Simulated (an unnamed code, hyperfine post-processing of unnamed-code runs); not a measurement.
# Fermi-contact shifts in LiMnPO4, part 2 of 2

How far does Mn shift the 7Li, 31P and 17O resonances of LiMnPO4 at 298 K?

DFT, PBEsol+U, plane-wave PAW, default files, collinear spin, scalar-relativistic.

So far. Step 2 (Saturated spin state): Spin density in the bc plane at fractional x = 0.000, with atoms of Mn and P and O within 0.2 Å of it.

### 3. Reversing single moments

Above the ordering point the moments are not free: their couplings set the Weiss constant, which scales every shift. Reversing one ion measures these couplings, and shows at once how much of each shift that ion sends.

input.yaml

```yaml
crystal:
  lattice:
    - [6.423005, 0.0, 0.0]
    - [0.0, 9.39589, 0.0]
    - [0.0, 0.0, 5.06954]
  atoms:
    - { symbol: Mn, position: [0.5, 0.3972642269, 0.028977562], spin: -4.2 }
    - { symbol: Mn, position: [0.0, 0.6027357731, 0.528977562], spin: 4.2 }
    - { symbol: Mn, position: [0.5, 0.8972868323, 0.4710182791], spin: 4.2 }
    - { symbol: Mn, position: [0.0, 0.1027131677, 0.9710182791], spin: 4.2 }
    - { symbol: P, position: [0.0, 0.930029193, 0.4580259474] }
    - { symbol: P, position: [0.5, 0.069970807, 0.9580259474] }
    - { symbol: P, position: [0.0, 0.4300461546, 0.0419823553] }
    - { symbol: P, position: [0.5, 0.5699538454, 0.5419823553] }
    - { symbol: O, position: [0.8051427896, 0.8604183071, 0.3300853591] }
    - { symbol: O, position: [0.1948572104, 0.8604183071, 0.3300853591] }
    - { symbol: O, position: [0.3051427896, 0.1395816929, 0.8300853591] }
    - { symbol: O, position: [0.6948572104, 0.1395816929, 0.8300853591] }
    - { symbol: O, position: [0.1948558756, 0.3604220727, 0.1699030545] }
    - { symbol: O, position: [0.8051441244, 0.3604220727, 0.1699030545] }
    - { symbol: O, position: [0.3051441244, 0.6395779273, 0.6699030545] }
    - { symbol: O, position: [0.6948558756, 0.6395779273, 0.6699030545] }
    - { symbol: O, position: [0.5, 0.9071421083, 0.8922853819] }
    - { symbol: O, position: [0.0, 0.0928578917, 0.3922853819] }
    - { symbol: O, position: [0.5, 0.4071271487, 0.6077163081] }
    - { symbol: O, position: [0.0, 0.5928728513, 0.1077163081] }
    - { symbol: O, position: [0.0, 0.9033057289, 0.7598899547] }
    - { symbol: O, position: [0.5, 0.0966942711, 0.2598899547] }
    - { symbol: O, position: [0.0, 0.4033353651, 0.7401078981] }
    - { symbol: O, position: [0.5, 0.5966646349, 0.2401078981] }
    - { symbol: Li, position: [0.2499791746, 0.2500149479, 0.5000367431] }
    - { symbol: Li, position: [0.7500208254, 0.2500149479, 0.5000367431] }
    - { symbol: Li, position: [0.2500208254, 0.7499850521, 1.0000367431] }
    - { symbol: Li, position: [0.7499791746, 0.7499850521, 1.0000367431] }
magnetization:
  spin_polarized: true
kpoints:
  mp_grid: { grid: [4, 3, 5] }
scf:
  lower_state_search: "off"
  occupations: { method: fermi_dirac, width: 0.02 }
hamiltonian:
  xc: pbesol
  hubbard: [{ species: Mn, l: d, u_eff: 3.9 }]
output:
  efg:
    contact_densities: true
    quadrupole_moments_barn: { Mn: 0.33, O: -0.02558, Li: -0.0401 }
  forces: false
```

On the command line:

```sh
> dft run input.yaml --threads 4 --pin off --max-ram 16384MiB --backend cpu --events-out ev --progress --plain --runs-dir out
```

Output:

```text
[a pick of lines, long numbers rounded; other set-up, energy and force rows are left out]
[...]
atom   1  Mn V_zz =    +6.221211   η = 0.3957   by run symmetry: allowed   C_q = +49.6413 MHz
[...]
atom   2  Mn V_zz =    +6.224810   η = 0.3977   by run symmetry: allowed   C_q = +49.6700 MHz
[...]
atom   3  Mn V_zz =    +6.217087   η = 0.3977   by run symmetry: allowed   C_q = +49.6084 MHz
[...]
atom   4  Mn V_zz =    +6.214355   η = 0.3973   by run symmetry: allowed   C_q = +49.5866 MHz
[...]
atom   5  P  V_zz =    -0.728892   η = 0.6152   by run symmetry: allowed
[...]
atom   6  P  V_zz =    -0.729091   η = 0.6164   by run symmetry: allowed
[...]
atom   7  P  V_zz =    -0.730190   η = 0.6058   by run symmetry: allowed
[...]
atom   8  P  V_zz =    -0.724868   η = 0.6050   by run symmetry: allowed
[...]
atom   9  O  V_zz =    +8.612943   η = 0.3612   by run symmetry: allowed   C_q = -5.3273 MHz
[...]
atom  14  O  V_zz =    +8.591328   η = 0.3615   by run symmetry: allowed   C_q = -5.3139 MHz
[...]
atom  15  O  V_zz =    +8.602758   η = 0.3609   by run symmetry: allowed   C_q = -5.3210 MHz
[...]
atom  16  O  V_zz =    +8.602758   η = 0.3609   by run symmetry: allowed   C_q = -5.3210 MHz
[...]
atom  21  O  V_zz =    +8.177774   η = 0.6112   by run symmetry: allowed   C_q = -5.0581 MHz
[...]
atom  22  O  V_zz =    +8.167669   η = 0.6147   by run symmetry: allowed   C_q = -5.0519 MHz
[...]
atom  23  O  V_zz =    +8.178246   η = 0.6086   by run symmetry: allowed   C_q = -5.0584 MHz
[...]
atom  24  O  V_zz =    +8.163291   η = 0.6178   by run symmetry: allowed   C_q = -5.0492 MHz
[...]
atom  25  Li V_zz =    -0.179376   η = 0.9816   by run symmetry: allowed   C_q = +0.1739 MHz
[...]
atom  26  Li V_zz =    -0.179376   η = 0.9816   by run symmetry: allowed   C_q = +0.1739 MHz
[...]
atom  27  Li V_zz =    -0.179572   η = 0.9800   by run symmetry: allowed   C_q = +0.1741 MHz
[...]
atom  28  Li V_zz =    -0.179572   η = 0.9800   by run symmetry: allowed   C_q = +0.1741 MHz
[...]
Occupation matrices written to <dir>
```

The job ended after 41 s (4 threads of Intel Xeon 6975P-C (Granite Rapids), shared host; peak memory 2.4 GiB; 2.7 min of CPU time).

The parallel state has -28235.3828 eV at zero smearing. Each flip reverses one ion with all its periodic images. It gives an energy and, by half the change of the contact field, the share of that set of ions in each shift at 298 K (ppm; atoms of one site can get unlike shares):

```
atom reversed  energy (eV)  change (meV)        Li                         P                      O(1)                     O(2)                      O(3)
          Mn1  -28235.4014         -18.6  -27 / 23  -108 / 105 / 4570 / 6610  181 / 816 / 1840 / 10300  202 / 203 / 264 / 10900  110 / 292 / 2000 / 13300
```

In mean-field theory Θ = ΔE (S + 1) / (6 S k_B): Θ = -50 K. Couplings between an ion and its own images are missing, but in this cell they lie beyond the nearest magnetic neighbours. Θ = 0 is used for the shifts.

### 4. Cost against result

Spin transfer to the ligands hangs on how far the functional delocalises the open shell, so other levels show how much the fields depend on it.

Contact fields (T) with all moments parallel; times on 4 threads of Intel Xeon 6975P-C (Granite Rapids), shared host. Each level takes the cutoff that its files ask for.

```
              level  moment (μB)  time        Li     P  O(1)  O(2)  O(3)
PBEsol +U Mn 3.9 eV        20.00  35 s  -0.00186  2.13  2.50  2.20  2.98
  r2SCAN +U Mn 2 eV        20.00  60 s   -0.0196  2.20  3.44  3.01  3.87
  PBEsol +U Mn 5 eV        20.00  27 s  -0.00208  2.04  2.28  2.02  2.75
```

### 5. Scaling to the paramagnet

The shift is δ = B · g μB (S + 1) / (3 k_B (T − Θ)) with g = 2; at 298 K and Θ = 0 K one tesla gives 5260 ppm. The anisotropy is a sum over point dipoles on the Mn ions, scaled alike; on atoms bound to Mn, spin in their own p shell adds an anisotropy that this leaves out.

```
site  nucleus  δ_iso (ppm)  with the calculated Θ  reduced anisotropy (ppm)  asymmetry
  Li      7Li         -9.8                   -8.4                     -1110       0.96
   P      31P        11200                   9560                      -429       0.70
O(1)      17O        13200                  11300                      4170       0.67
O(2)      17O        11600                   9890                      5640       0.10
O(3)      17O        15700                  13400                      5130       0.21
```

The reduced anisotropy is δ_zz − δ_iso, with zz the principal value farthest from δ_iso. The Weiss constant adds its own doubt: exchange couplings from semilocal functionals with a U can miss even their sign, and a Θ lower by 100 K would lower every shift by 25 %.

7Li MAS at 9.4 T (155.6 MHz), 62.5 kHz, 298 K; contact and dipolar shift alone, no orbital or quadrupolar part; lines under 1.5 % of the strongest are left out. NMR lines, with heights relative to the strongest:

```
position (ppm)      label  intensity
       -1617.0      Li -4        2.2
       -1215.2      Li -3         12
        -813.4      Li -2         37
        -411.6      Li -1         91
          -9.8  Li centre        100
         392.0      Li +1         96
         793.8      Li +2         36
        1195.6      Li +3         11
        1597.4      Li +4        2.0
```

31P MAS at 9.4 T (162.2 MHz), 62.5 kHz, 298 K; contact and dipolar shift alone, no orbital or quadrupolar part; lines under 1.5 % of the strongest are left out. NMR lines, with heights relative to the strongest:

```
position (ppm)     label  intensity
       10408.6      P -2        2.0
       10794.0      P -1         10
       11179.4  P centre        100
       11564.8      P +1         11
```

### 6. What came out

```
spin of Mn                                   : 2.50
Weiss constant, mean field (rough, not used) : -50 K
7Li contact shift at 298 K, Θ = 0 K          : -9.8 ppm
31P contact shift at 298 K, Θ = 0 K          : 11200 ppm
17O contact shift at 298 K, Θ = 0 K          : 13200, 11600, 15700 ppm
```

At 298 K the Mn moments shift 7Li on Li by -9.8 ppm, 31P on P by 11200 ppm, 17O on O(1) by 13200 ppm, 17O on O(2) by 11600 ppm and 17O on O(3) by 15700 ppm, scaled with a pure Curie law. No measured Weiss constant is at hand, and the one from single flips is too rough to scale with, so the shifts are given for a pure Curie law; each 30 K of Θ would move them by about 10 %. The calculated Θ of -50 K would multiply them by 0.86. Over the levels shown that keep the moment, the field at Li runs from -0.0196 T (r2SCAN +U Mn 2 eV) to -0.00186 T (PBEsol +U Mn 3.9 eV). 1 further run of this session (trial settings, or flips that did not finish) is not shown. The shift of Li is negative: the spin density at the nucleus is opposite to the Mn moments, the mark of spin polarisation outweighing delocalisation. All this holds only well above the ordering temperature and the strongest exchange, neither of which is computed. The orbital (chemical) shift and the pseudocontact shift from g anisotropy are not included. For anions bound to the magnetic ion the point-dipole anisotropy lacks the spin in their own p orbitals, and their lines are broad and relax fast. The dipole sum is for a spherical crystallite; bulk susceptibility, which broadens real lines, and quadrupolar couplings are left out.

[Logs are printed without paths, hosts, clocks, repeated set-up lines and the standing remarks that a program may print on its own settings, such as how far it seeks lower states.]

[Hosts, paths, dates, database ids (printed as entryN), source tags and the programs' standing remarks are cut or masked in the printed files.]
